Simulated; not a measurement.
**Carriers in AcClO**

How do electrons and holes move in AcClO? Find the band edges, their curvature and the transport coefficients against doping.

Calculated with an electronic-structure code; DFT LDA, scalar-relativistic, plane waves, PAW.

The database entry behind the starting cell is an old determination (1949), so it need not match the best structure at ambient conditions.

**1. The starting structure**

The structure is tetragonal, space group P4/nmm (No. 129). The conventional cell has a = 4.250 Å, b = 4.250 Å, c = 7.080 Å, α = 90.00°, β = 90.00°, γ = 90.00°. Nearest to Ac lie 4 O at 2.48 Å and 6 Cl at 3.26 to 3.82 Å. Cl has 6 Ac at 3.26 to 3.82 Å and 4 O at 3.32 Å nearest. O has 4 Ac at 2.48 Å nearest. Farther neighbours and most contacts between anions are not listed.

**2. A first look on a coarse mesh**

A cheap first run: it tells metal from semiconductor and sets the mesh and the occupations of what follows.

Input file input.yaml:

```yaml
crystal:
  lattice:
    - [4.25, 0.0, 0.0]
    - [0.0, 4.25, 0.0]
    - [0.0, 0.0, 7.08]
  atoms:
    - { symbol: Ac, position: [0.0, 0.5, 0.18] }
    - { symbol: Ac, position: [0.5, 0.0, 0.82] }
    - { symbol: Cl, position: [0.0, 0.5, 0.64] }
    - { symbol: Cl, position: [0.5, 0.0, 0.36] }
    - { symbol: O, position: [0.0, 0.0, 0.0] }
    - { symbol: O, position: [0.5, 0.5, 0.0] }
kpoints:
  mp_grid: { grid: [4, 4, 4] }
hamiltonian:
  xc: lda
scf:
  occupations: { method: gaussian, width: 0.05 }
output:
  forces: true
  stress: true
  eigenvalues: true
```

Launch:

```
$ dft run input.yaml --threads 16 --pin off --max-ram 61440MiB --backend cuda --events-out ev --progress --plain --runs-dir out --max-vram 78GiB
```

Numbers of over 12 decimals in the logs are rounded to 6 here.

What it wrote:

```text
Engine: dft, aarch64-unknown-linux-gnu
Pseudopotentials: kind: paw
Pseudopotential: Ac, paw, valence charge 21, recommended cutoff 590 eV (normal), Ac.paw
Pseudopotential: Cl, paw, valence charge 7, recommended cutoff 420 eV (normal), Cl.paw
Pseudopotential: O, paw, valence charge 6, recommended cutoff 420 eV (normal), O.paw
Functional definition: SPW92
  exchange = slater_x
  correlation = pw_c
concurrent solve slots: 9 of 16 are kept, ahead of what memory takes: no pass of the eigensolver takes more rounds on 9
device memory: the entry about to start is reckoned to put 9.9 GiB on a device that reports 182.5 GiB free (of which the cap on the GPU budget leaves the run 78.0 GiB)
GPU FFT provider: cuFFT
GPU libraries: cuBLAS 13.8.1, cuFFT 12.4.0, cuSOLVER 12.3.2
GPU matrix products: emulated (plane waves: as basis.precision tells), large ones in fixed point in workspaces of 1.00 GiB
Crystal: 6 atoms, lattice volume = 127.883 Å³
Basis set: ecut = 590 eV, 4193 PW (Γ)
Bands: 41, of which v1, the nominal top of the filled ones, is band 34 counted from 1 (33 counted from 0)
Symmetry: 16 space group operations
Space group: P4/nmm (ITA 129), of the structure as read, at distance tolerance 5.0e-5 Å
k-points: 18 of 64
Non-local potential: Ac, projectors of the file, l = 0: 3, l = 1: 3, l = 2: 3, l = 3: 3
Non-local potential: Cl, projectors of the file, l = 0: 2, l = 1: 2, l = 2: 2
Non-local potential: O, projectors of the file, l = 0: 2, l = 1: 2, l = 2: 1
PAW form: soft (Blöchl's): semilocal exchange-correlation on the pseudo side does not see the compensation charge
PAW frozen core: Ac, regenerated for the run's functional, and the local potential with it (the file was generated under x = pbe(κ = 0.804, μ = 0.219515), c = pbe(β = 0.066725))
PAW frozen core: Cl, regenerated for the run's functional, and the local potential with it (the file was generated under x = pbe(κ = 0.804, μ = 0.219515), c = pbe(β = 0.066725))
PAW frozen core: O, regenerated for the run's functional, and the local potential with it (the file was generated under x = pbe(κ = 0.804, μ = 0.219515), c = pbe(β = 0.066725))
PAW one-centre angular grid: Ac, 590 points (default); XC on 64 Gauss nodes
PAW one-centre angular grid: Cl, 110 points (default); XC on 64 Gauss nodes
PAW one-centre angular grid: O, 110 points (default); XC on 64 Gauss nodes
Initial density: superposition of atomic densities (chi_scale 0.1, normalization cell, long waves kept (reshape's long-wave potential 0.03 eV rms))
Initial wavefunctions: pseudopotential atomic-orbital guess
GPU buffer pool allocated for 102400 grid points (all kernels)
GPU transforms: local potential and band sums: pruned to the plane-wave sphere, on 36×36×60
Functional: x = slater, c = lda
SCF iter   1: F=—  HF=-34570.640679 eV  |F-HF|=—  |Δ(HF+E_count)|=         —  Δρ=7.04e-2  dr2=1.59e1  ethr=3.10e-3  ⟨swp⟩=16.9  Hψ=4831  notcnv=0  defer=1
preconditioner: auto → Resta (q_TF=auto, 2.456 Å⁻¹)  ε∞=4.3  [insulator: Δε(μ)=2.464 eV  Ē_g=12.035 eV  σ=0.050 eV  W_gap=1.00  n_scr=36 (ndim 8)  ℏωp=21.8 eV  f_vac=0.000  D(μ)=0.00/eV (n_scr^D=0)  ε∞_Penn≈4.3]
SCF iter   2: F=—  HF=-34566.446566 eV  |F-HF|=—  |Δ(HF+E_count)|=    4.19e0  Δρ=2.55e-2  dr2=2.46e0  ethr=3.10e-3  ⟨swp⟩=6.2  Hψ=1849  notcnv=0  defer=44
SCF iter   3: F=—  HF=-34565.564246 eV  |F-HF|=—  |Δ(HF+E_count)|=   8.82e-1  Δρ=1.39e-2  dr2=3.98e-1  ethr=3.10e-3  ⟨swp⟩=5.0  Hψ=1491  notcnv=0  defer=44
SCF iter   4: F=—  HF=-34565.422466 eV  |F-HF|=—  |Δ(HF+E_count)|=   1.42e-1  Δρ=8.91e-3  dr2=1.14e-1  ethr=5.85e-4  ⟨swp⟩=5.3  Hψ=1471  notcnv=0  defer=44
SCF iter   5: F=—  HF=-34565.395919 eV  |F-HF|=—  |Δ(HF+E_count)|=   2.65e-2  Δρ=2.53e-3  dr2=6.78e-3  ethr=1.68e-4  ⟨swp⟩=4.3  Hψ=1398  notcnv=0  defer=45
SCF iter   6: F=—  HF=-34565.395750 eV  |F-HF|=—  |Δ(HF+E_count)|=   1.69e-4  Δρ=3.96e-4  dr2=2.40e-4  ethr=9.98e-6  ⟨swp⟩=2.7  Hψ=1262  notcnv=0  defer=24
automatic band count: iteration 6 solves 40 bands in place of 41: the levels show a gap, and the empty bands left out lie too high to hold charge; the band table lists the bands solved (type scf.n_extra_bands for more)
SCF iter   7: F=—  HF=-34565.395756 eV  |F-HF|=—  |Δ(HF+E_count)|=   6.11e-6  Δρ=8.18e-5  dr2=8.92e-6  ethr=3.53e-7  ⟨swp⟩=2.1  Hψ=939  notcnv=0  defer=24
SCF iter   8: F=—  HF=-34565.396096 eV  |F-HF|=—  |Δ(HF+E_count)|=   3.40e-4  Δρ=3.08e-5  dr2=1.02e-6  ethr=1.31e-8  ⟨swp⟩=2.0  Hψ=1194  notcnv=0  defer=24
SCF iter   9: F=-34565.396096 eV  HF=-34565.396096 eV  |F-HF|=6.40e-9  |Δ(HF+E_count)|=   3.33e-8  Δρ=4.94e-6  dr2=2.25e-8  ethr=1.47e-10  ⟨swp⟩=16.5  Hψ=5459  notcnv=0
SCF 1 converged in 9 iterations: F = -34565.396096 eV  dr2 = 2.25e-8
  greatest PAW one-centre occupation: 0.994 electrons in one spin orbital (limit 2), on the Ac atom at site 1 (counted from 0), in its partial waves of l = 2
SCF converged after 9 iterations
Free energy (F): -34565.396096 eV
Harris-Foulkes:  -34565.396096 eV  (|F-HF|=6.40e-9)
Internal energy: -34565.396096 eV  (E = F + TS)
E sigma→0 (E₀):  -34565.396096 eV
Fermi energy:    10.944764 eV
--- Per-component energies (eV) ---
  E_band       = -1234.741607
  E_kinetic    = 1469.148253
  E_local      = -8484.465394  (includes V_loc(G=0)·N_el)
  E_nonlocal   = 1437.761274
  E_hartree    = 3088.207340
  E_xc         = -1587.194721
  E_vxc        = -884.681887  (∫ρ·V_xc dr)
  E_paw        = -24139.176965  (= ΣΔE_a)
  E_vpaw       = -948.918964  (= ΣTr[D̂ρ^β])
  E_aug_tail   = 0.001932  (compensation charges beyond the density's cutoff)
  E_ewald      = -6350.971835
  E_core_change = 1.294021  (= ΣΔE_core)
  E_smearing   = -0.000000  (= −TS)
  E_closure    = -0.000000  (closes the sum)
  Σ components = -34565.396096   (vs F -34565.396096, Δ=0.00e0)
--- Forces (eV/Å), atoms counted from 1 ---
  atom   1  Ac     0.00000000     0.00000000    -0.54467529
  atom   2  Ac     0.00000000     0.00000000     0.54467529
  atom   3  Cl     0.00000000     0.00000000    -0.21670852
  atom   4  Cl     0.00000000     0.00000000     0.21670852
  atom   5  O      0.00000000     0.00000000     0.00000000
  atom   6  O      0.00000000     0.00000000     0.00000000
  max |Σ_I F_I| component: 2.78e-17 eV/Å
--- Stress (GPa, compression-positive) ---
       -4.887548       0.000000       0.000000
        0.000000      -4.887548       0.000000
        0.000000       0.000000      -4.328167
  P = ⅓ Tr σ = -4.7011 GPa (-47.011 kbar)
--- Band table (eV; the first three rows and the last of 18) ---
  k-point 0: bands = [... 30 lower, 7.7355, 8.4698, 8.8913, 8.8913, 12.9757, 13.5646, 14.4562, 14.8428, ... 2 higher]
  k-point 1: bands = [... 30 lower, 7.7500, 8.2198, 8.8571, 8.8571, 13.2189, 13.9483, 14.6349, 14.9012, ... 2 higher]
  k-point 2: bands = [... 30 lower, 7.7841, 7.9215, 8.8156, 8.8156, 13.8123, 13.9168, 14.5617, 14.9771, ... 2 higher]
  k-point 17: bands = [... 30 lower, 8.3691, 8.3691, 8.6963, 8.6963, 15.3920, 15.3920, 15.5559, 15.5559, ... 2 higher]
```

Wall time 1.6 s (1 × NVIDIA GB200 with 16 threads of Arm Neoverse V2, shared host); peak memory 1.1 GiB; 4.3 s of CPU time.

The column dr2 measures how far the density is from self-consistency, as an energy; F and HF (Harris–Foulkes) agree once it is small.

A gap read on the k-mesh alone can miss the band edges.

Numbers from this step:

```yaml
free_energy: -34565.3961 eV
pressure: -4.701 GPa
energy_per_atom: -5760.8993 eV
volume_per_atom: 21.31 Å³/atom
vbm_k: 0.25, 0.25, 0
cbm_k: 0, 0, 0
gap_on_the_ground_state_mesh: 4.063 eV
direct_gap_on_the_ground_state_mesh: 4.084 eV
```

Force by atom:

```tsv
atom	x (eV/Å)	y (eV/Å)	z (eV/Å)	size
Ac1	0.000	0.000	-0.545	0.545
Ac2	0.000	0.000	0.545	0.545
Cl3	0.000	0.000	-0.217	0.217
Cl4	0.000	0.000	0.217	0.217
O5	0.000	0.000	0.000	0.000
O6	0.000	0.000	0.000	0.000
```

The cell starts stretched (-4.7 GPa), and the mesh shows a gap of 4.06 eV.

**3. Run at the given cell**

The cell keeps its given size, so that the results do not carry the functional's error in volume. The ions relax in it.

input.yaml, the sections that differ from step 2:

```yaml
kpoints:
  mp_grid: { grid: [6, 6, 4] }
scf:
  occupations: { method: gaussian, width: 0.02 }
output:
  forces: true
  stress: true
  eigenvalues: true
  populations: true
relax:
  adjacent_minimum: "off"
  f_tol: 0.001
  max_steps: 60
# crystal, hamiltonian: as in step 2
```

What it wrote:

```text
Warning: output.stress: scf.convergence.dr2_threshold = 1e-9 eV (the default of a walk held to its f_tol) is looser than the 6e-10 eV advised for a printed stress (1e-10 eV for each atom of the cell: 6). What an SCF threshold leaves in a stress goes as its square root, and in the free energy as the threshold itself, and one threshold admits the most on a small cell: [figures from the program's tests cut] Every solve of this run answers to scf.convergence.dr2 [...]
Ac: projections on atomic orbitals take those of the free atom [Xe 4f14] 5d10 5f0 6s2 6p6 6d1 7s2, of charge +0.00 (hamiltonian.pseudopotentials.projection_atoms); the dataset's partial waves leave at most 8.6e-6 of an orbital's norm unspanned inside its sphere
[...]
Crystal: 6 atoms, lattice volume = 127.883 Å³
Basis set: ecut = 590 eV, 4193 PW (Γ)
Bands: 41, of which v1, the nominal top of the filled ones, is band 34 counted from 1 (33 counted from 0)
Symmetry: 16 space group operations
[...]
k-points: 30 of 144
[...]
SCF iter   1: F=—  HF=-34570.646577 eV  |F-HF|=—  |Δ(HF+E_count)|=         —  Δρ=7.07e-2  dr2=1.61e1  ethr=3.10e-3  ⟨swp⟩=16.9  Hψ=8335  notcnv=0
[...]
SCF 1 converged in 9 iterations: F = -34565.396503 eV  dr2 = 2.48e-8
[...]
relax step   1: F+E_penalty+E_count = -34565.39650274 eV  Δ(F+E_penalty+E_count) = +0.000e0 eV  max|allowed force component| = 5.442e-1 eV/Å  Δτ_max = 0.0000 Å  (9 SCF iters, dr2 threshold 1.00e-7 eV, accepted)
[...]
SCF 2 converged in 6 iterations: F = -34565.268067 eV  dr2 = 1.58e-6
relax step   2: F+E_penalty+E_count = -34565.26806653 eV  Δ(F+E_penalty+E_count) = +1.284e-1 eV  max|allowed force component| = 1.650e0 eV/Å  Δτ_max = 0.1169 Å  (6 SCF iters, dr2 threshold 1.85e-5 eV, rejected (line search))
[...]
SCF 3 converged in 7 iterations: F = -34565.421042 eV  dr2 = 3.81e-8
[...]
relax step   3: F+E_penalty+E_count = -34565.42104206 eV  Δ(F+E_penalty+E_count) = -2.454e-2 eV  max|allowed force component| = 5.703e-2 eV/Å  Δτ_max = 0.0340 Å  (7 SCF iters, dr2 threshold 1.00e-7 eV, accepted)
[...]
relax step   4: F+E_penalty+E_count = -34565.42181314 eV  Δ(F+E_penalty+E_count) = -7.711e-4 eV  max|allowed force component| = 2.668e-2 eV/Å  Δτ_max = 0.0077 Å  (4 SCF iters, dr2 threshold 2.03e-7 eV, accepted)
[...]
relax step   5: F+E_penalty+E_count = -34565.42206243 eV  Δ(F+E_penalty+E_count) = -2.493e-4 eV  max|allowed force component| = 7.037e-4 eV/Å  Δτ_max = 0.0075 Å  (5 SCF iters, dr2 threshold 4.45e-8 eV, accepted)
[...]
iter 1 solved again at ethr=1.28e-11 eV; its pass at ethr=3.10e-3 eV (dr2=8.67e-9 eV) is discarded
SCF iter   1: F=—  HF=-34565.422062 eV  |F-HF|=—  |Δ(HF+E_count)|=         —  Δρ=2.56e-6  dr2=8.57e-9  ethr=1.28e-11  ⟨swp⟩=2.0  Hψ=3890  notcnv=0
[...]
SCF iter   2: F=—  HF=-34565.422062 eV  |F-HF|=—  |Δ(HF+E_count)|=  2.91e-11  Δρ=1.52e-6  dr2=3.35e-9  ethr=1.26e-11  ⟨swp⟩=1.0  Hψ=1140  notcnv=0
SCF iter   3: F=-34565.422062 eV  HF=-34565.422062 eV  |F-HF|=5.09e-11  |Δ(HF+E_count)|=  3.93e-10  Δρ=3.73e-7  dr2=1.64e-10  ethr=1.47e-12  ⟨swp⟩=3.4  Hψ=5143  notcnv=0
SCF 6 converged in 3 iterations: F = -34565.422062 eV  dr2 = 1.64e-10
relax step   6: F+E_penalty+E_count = -34565.42206242 eV  Δ(F+E_penalty+E_count) = +3.572e-9 eV  max|allowed force component| = 7.038e-4 eV/Å  Δτ_max = 0.0000 Å  (3 SCF iters, accepted)
SCF converged after 3 iterations
Free energy (F): -34565.422062 eV
[...]
Internal energy: -34565.422062 eV  (E = F + TS)
E sigma→0 (E₀):  -34565.422062 eV
Fermi energy:    10.923940 eV
[...]
--- Forces (eV/Å), atoms counted from 1 ---
  atom   1  Ac     0.00000000     0.00000000     0.00014721
  atom   2  Ac     0.00000000     0.00000000    -0.00014721
  atom   3  Cl     0.00000000     0.00000000    -0.00070378
  atom   4  Cl     0.00000000     0.00000000     0.00070378
  atom   5  O      0.00000000     0.00000000    -0.00000000
  atom   6  O      0.00000000     0.00000000     0.00000000
  max |Σ_I F_I| component: 0.00e0 eV/Å
--- Stress (GPa, compression-positive) ---
       -4.178610       0.000000       0.000000
        0.000000      -4.178610       0.000000
        0.000000       0.000000      -3.559396
  P = ⅓ Tr σ = -3.9722 GPa (-39.722 kbar)
--- Band table (eV; the first three rows and the last of 30) ---
  k-point 0: bands = [... 30 lower, 7.6825, 8.3501, 8.7591, 8.7591, 13.0886, 13.5655, 14.4383, 14.7782, ... 3 higher]
  k-point 1: bands = [... 30 lower, 7.7660, 8.1134, 8.7044, 8.7044, 13.3295, 13.9495, 14.7386, 14.8255, ... 3 higher]
  k-point 2: bands = [... 30 lower, 7.8690, 7.8690, 8.6340, 8.6340, 13.9239, 14.0169, 14.6263, 14.8823, ... 3 higher]
  k-point 29: bands = [... 30 lower, 8.2666, 8.2666, 8.5853, 8.5853, 15.2669, 15.2669, 15.4165, 15.4165, ... 3 higher]
--- Relaxed structure (6 steps of the walk, 5 accepted, 0 SCFs on fresh bases) ---
  F+E_penalty+E_count = -34565.42206242 eV   max|allowed force component| = 7.038e-4 eV/Å
  atoms:
    - { symbol: Ac, position: [0, 0.5, 0.176166] }
    - { symbol: Ac, position: [0.5, 0, 0.823834] }
    - { symbol: Cl, position: [0, 0.5, 0.633050] }
    - { symbol: Cl, position: [0.5, 0, 0.366950] }
    - { symbol: O, position: [0, 0, 0] }
    - { symbol: O, position: [0.5, 0.5, 0] }
--- Löwdin populations: 6 sites ---
  site symbol       q [e]
     0     Ac     20.4408
     1     Ac     20.4408
     2     Cl      7.1274
     3     Cl      7.1274
     4      O      6.3906
     5      O      6.3906
  spilling = 0.001214 (of n_electrons = 68.000000)
```

It took 10 s on 1 × NVIDIA GB200 with 16 threads; peak memory 1.2 GiB; 14 s of CPU time.

The steps of the relaxation:

```tsv
step	energy less that of the first step (eV)	largest force component (eV/Å)
1	0.0000	0.5442
2	0.1284	1.6497
3	-0.0245	0.0570
4	-0.0253	0.0267
5	-0.0256	0.0007
6	-0.0256	0.0007
```

Relaxation step 2 was tried and not accepted.

The run keeps the 16 symmetry operations that it works with, so distortions that break them were not tested.

The atoms that moved most (Å):

```tsv
atom	dx	dy	dz	length
Cl3	0.000	0.000	-0.049	0.049
Cl4	0.000	0.000	0.049	0.049
Ac2	0.000	0.000	0.027	0.027
Ac1	0.000	0.000	-0.027	0.027
```

The relaxed structure:

```xyz
6
Lattice="4.2500 0.0000 0.0000 0.0000 4.2500 0.0000 0.0000 0.0000 7.0800" Properties=species:S:1:pos:R:3 pbc="T T T"
Ac    0.0000    2.1250    1.2473
Ac    2.1250    0.0000    5.8327
Cl    0.0000    2.1250    4.4820
Cl    2.1250    0.0000    2.5980
O     0.0000    0.0000    0.0000
O     2.1250    2.1250    0.0000
```

Numbers from this step:

| Item | Value |
| --- | --- |
| free energy | -34565.4221 eV |
| pressure | -3.972 GPa |
| energy per atom | -5760.9037 eV |
| VBM k | 0.1667, 0.1667, 0 |
| gap on the ground-state mesh | 4.330 eV |
| direct gap on the ground-state mesh | 4.330 eV |

The relaxation ends 4.3 meV an atom lower, with a largest force component of 7.0e-4 eV/Å.

**4. Band mesh and path**

Transport needs the bands over the whole zone. They are solved at fixed density on 10×10×6 points, with empty bands.

Input file input.yaml:

```yaml
crystal:
  lattice:
    - [4.25, 0.0, 0.0]
    - [0.0, 4.25, 0.0]
    - [0.0, 0.0, 7.08]
  atoms:
    - { symbol: Ac, position: [0.0, 0.5, 0.1761657169] }
    - { symbol: Ac, position: [0.5, 0.0, 0.8238342831] }
    - { symbol: Cl, position: [0.0, 0.5, 0.6330502621] }
    - { symbol: Cl, position: [0.5, 0.0, 0.3669497379] }
    - { symbol: O, position: [0.0, 0.0, 0.0] }
    - { symbol: O, position: [0.5, 0.5, 0.0] }
kpoints:
  mp_grid: { grid: [6, 6, 4] }
  band_path:
    path:
      - [[0.0, 0.0, 0.0], [0.0, 0.5, 0.0], [0.5, 0.5, 0.0], [0.0, 0.0, 0.0], [0.0, 0.0, 0.5], [0.0, 0.5, 0.5], [0.5, 0.5, 0.5], [0.0, 0.0, 0.5]]
      - [[0.0, 0.5, 0.0], [0.0, 0.5, 0.5]]
      - [[0.5, 0.5, 0.0], [0.5, 0.5, 0.5]]
    npoints: 8
hamiltonian:
  xc: lda
scf:
  occupations: { method: gaussian, width: 0.01 }
  n_extra_bands: 12
output:
  eigenvalues: true
  boltztrap: { nscf_kmesh: [10, 10, 6] }
checkpoint:
  read: start.run
  write: ck
  compress: false
  write_wavefunctions: false
  write_every: 100000
```

What it wrote:

```text
[...]
GPU FFT provider: cuFFT
GPU libraries: cuBLAS 13.8.1, cuFFT 12.4.0, cuSOLVER 12.3.2
[...]
Crystal: 6 atoms, lattice volume = 127.883 Å³
Basis set: ecut = 590 eV, 4193 PW (Γ)
Bands: 46, of which v1, the nominal top of the filled ones, is band 34 counted from 1 (33 counted from 0)
Symmetry: 16 space group operations
[...]
k-points: 30 of 144
[...]
GPU buffer pool allocated for 102400 grid points (all kernels)
[...]
SCF iter   1: F=—  HF=-34565.422062 eV  |F-HF|=—  |Δ(HF+E_count)|=         —  Δρ=5.63e-7  dr2=2.31e-10  ethr=6.82e-8  ⟨swp⟩=5.1  Hψ=13929  notcnv=0  defer=3
eigensolver tolerance schedule: the retry pair's looser diagonalisation over-reported the residual by 200562.41 of it (diagonalisation noise at an unbounded share of the residual, at the tolerance the schedule requests for it); recorded, not acted on — ethr = c·dr2/N_el stays at c = 1.0e-1
[...]
SCF iter   2: F=-34565.422062 eV  HF=-34565.422062 eV  |F-HF|=1.53e-10  |Δ(HF+E_count)|=   1.04e-7  Δρ=4.72e-7  dr2=2.30e-10  ethr=1.00e-12  ⟨swp⟩=10.5  Hψ=7051  notcnv=0
SCF 1 converged in 2 iterations: F = -34565.422062 eV  dr2 = 2.30e-10
[...]
NSCF: frozen V_eff on 75 k-points, pencils in batches of 32, up to order 204
[...]
SCF converged after 2 iterations
Free energy (F): -34565.422062 eV
[...]
Internal energy: -34565.422062 eV  (E = F + TS)
E sigma→0 (E₀):  -34565.422062 eV
Fermi energy:    10.923880 eV
[...]
--- Band table (eV; the first three rows and the last of 30) ---
  k-point 0: bands = [... 30 lower, 7.6826, 8.3501, 8.7591, 8.7591, 13.0886, 13.5655, 14.4383, 14.7782, ... 8 higher]
  k-point 1: bands = [... 30 lower, 7.7660, 8.1134, 8.7044, 8.7044, 13.3295, 13.9495, 14.7386, 14.8255, ... 8 higher]
  k-point 2: bands = [... 30 lower, 7.8690, 7.8690, 8.6340, 8.6340, 13.9239, 14.0169, 14.6263, 14.8823, ... 8 higher]
  k-point 29: bands = [... 30 lower, 8.2666, 8.2666, 8.5853, 8.5853, 15.2669, 15.2669, 15.4165, 15.4165, ... 8 higher]
```

Elapsed: 3.7 s, on 1 × NVIDIA GB200 with 16 threads; peak memory 1.2 GiB; 5 s of CPU time.

The electronic bands at the labelled points (eV, zero at the Fermi level of the run; v1 is the highest filled band, c1 the lowest empty one):

```tsv
point	v4	v3	v2	v1	c1	c2	c3	c4
Γ	-3.24	-2.57	-2.17	-2.17	2.17	2.64	3.51	3.85
halfway	-3.29	-2.77	-2.52	-2.50	3.15	3.68	3.70	4.05
X	-3.20	-3.20	-2.61	-2.61	3.43	3.43	3.85	3.85
halfway	-2.77	-2.77	-2.47	-2.47	3.63	3.63	4.01	4.01
M	-2.87	-2.87	-2.32	-2.32	3.77	3.77	4.57	4.57
halfway	-3.07	-3.01	-2.73	-2.16	3.67	3.81	3.96	4.01
Γ	-3.24	-2.57	-2.17	-2.17	2.17	2.64	3.51	3.85
halfway	-3.16	-2.81	-2.22	-2.22	2.41	3.03	3.81	3.90
Z	-3.06	-3.06	-2.29	-2.29	3.00	3.09	3.70	3.96
halfway	-3.38	-2.53	-2.47	-2.16	3.35	3.63	4.11	4.21
R	-2.80	-2.80	-2.64	-2.64	3.49	3.49	4.60	4.60
halfway	-2.75	-2.75	-2.43	-2.43	3.97	3.97	4.64	4.64
A	-2.66	-2.66	-2.34	-2.34	4.34	4.34	4.49	4.49
halfway	-2.92	-2.59	-2.41	-2.18	3.91	4.03	4.27	4.35
Z	-3.06	-3.06	-2.29	-2.29	3.00	3.09	3.70	3.96
jump to X	-3.20	-3.20	-2.61	-2.61	3.43	3.43	3.85	3.85
halfway	-2.96	-2.96	-2.62	-2.62	3.46	3.46	4.29	4.29
R	-2.80	-2.80	-2.64	-2.64	3.49	3.49	4.60	4.60
jump to M	-2.87	-2.87	-2.32	-2.32	3.77	3.77	4.57	4.57
halfway	-2.87	-2.87	-2.33	-2.33	4.06	4.06	4.44	4.44
A	-2.66	-2.66	-2.34	-2.34	4.34	4.34	4.49	4.49
```

On this path the gap is nearly direct (within 0.01 eV), 4.32 eV, with the valence top between Z and R and the conduction bottom at Γ.

(Part 1 of 2 ends here.)

[Launcher and loader lines and one remark on files are left out of these logs.]

[Logs are printed without paths, hosts, clocks, repeated set-up lines and the standing remarks that a program may print on its own settings, such as how far it seeks lower states.]

[Hosts, paths, dates, database ids (printed as entryN), source tags and the programs' standing remarks are cut or masked in the printed files.]
